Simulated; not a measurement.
# LuN (Fm-3m): vibrational entropy S against temperature, fitted and tested on a withheld row

System: LuN (Fm-3m), 1 Lu and 1 N in the cell. Cell as run: a = 3.325, b = 3.325, c = 3.325 Å, angles 60.0, 60.0, 60.0°, 2 atoms. From the study “LuN (Fm-3m): from the cell to its phonons”.

Method: DFT PBEsol, scalar-relativistic, plane waves, PAW; PAW set soft_1. Settings shared by all rows: cutoff 420 eV, 16×16×16 k-mesh, 4×4×4 q-mesh, Methfessel-Paxton occupations, smearing width 0.2 eV, PAW set soft 1. The program's warnings: eigensolver not converged. Spin-orbit coupling is left out, which can matter for the heavy elements here. A phonon run warned that its eigensolver left some bands unconverged in a pass. These are harmonic frequencies at zero temperature: anharmonic shifts, linewidths and thermal expansion are left out.

Harmonic thermodynamic functions per atom, from the density of states. Interpolated from a 4×4×4 q mesh.

Results; the value marked ? is withheld:

```csv
temperature (K),vibrational entropy S (J/mol-atom/K)
0,0.00
50,1.68
100,6.57
200,16.00
300,23.72
400,29.91
500,34.99
600,39.27
700,42.94
800,46.16
900,49.02
1000,?
```

Choose a law, fit it, and give the withheld vibrational entropy S (temperature = 1000 K).

**Law.** At high temperature the harmonic entropy is S = 3R [ln(T/θ₀) + 1] + b/T², with kθ₀ the geometric mean of ħω, so S − 3R ln T is a straight line in 1/T² (3R = 24.943 J/(mol K), T in K). Only rows from 300 K up are used. In symbols, S − 3R ln T = c0 + c1 (10⁴/T²), with vibrational entropy S in J/mol-atom/K.

**Fit.** Least squares on 7 rows: the means are 0.0413953 for 10⁴/T² and -120.015 for S − 3R ln T; the sums about the means are Sxx = 0.00744136 and Sxy = 0.158402. So c1 = Sxy/Sxx = 21.2867 and c0 = -120.015 − c1 × 0.0413953 = -120.896.

| temperature (K) | 10⁴/T² | S − 3R ln T | computed | fit | computed − fit |
| --- | --- | --- | --- | --- | --- |
| 300 | 0.11111 | -118.5517 | 23.72 | 23.741 | -0.021 |
| 400 | 0.0625 | -119.5375 | 29.91 | 29.882 | 0.028 |
| 500 | 0.04 | -120.0235 | 34.99 | 34.969 | 0.021 |
| 600 | 0.027778 | -120.2912 | 39.27 | 39.256 | 0.014 |
| 700 | 0.020408 | -120.4662 | 42.94 | 42.945 | -0.005 |
| 800 | 0.015625 | -120.5769 | 46.16 | 46.174 | -0.014 |
| 900 | 0.012346 | -120.6549 | 49.02 | 49.042 | -0.022 |

The intercept is 3R (1 − ln θ₀), so θ₀ = exp(1 − c0/3R) = 346 K, or 241 cm⁻¹.

**Prediction.** At temperature = 1000 K, 10⁴/T² = 0.01, the fit gives S − 3R ln T = -120.6831, so the law predicts 51.620 J/mol-atom/K. The computed value is 51.60 J/mol-atom/K, 0.020 below the prediction (under 0.1 % of it). The row lies beyond the fitted rows, so this is an extrapolation.

Measured cost: 7.1 min on 4 threads of Arm Neoverse V2, shared host (DFPT phonons, PBEsol, LuN, 2 atoms, k-mesh 16×16×16, cutoff 420 eV, q-mesh 4×4×4).

[Logs are printed without paths, hosts, clocks, repeated set-up lines and the standing remarks that a program may print on its own settings, such as how far it seeks lower states.]

[Hosts, paths, dates, database ids (printed as entryN), source tags and the programs' standing remarks are cut or masked in the printed files.]
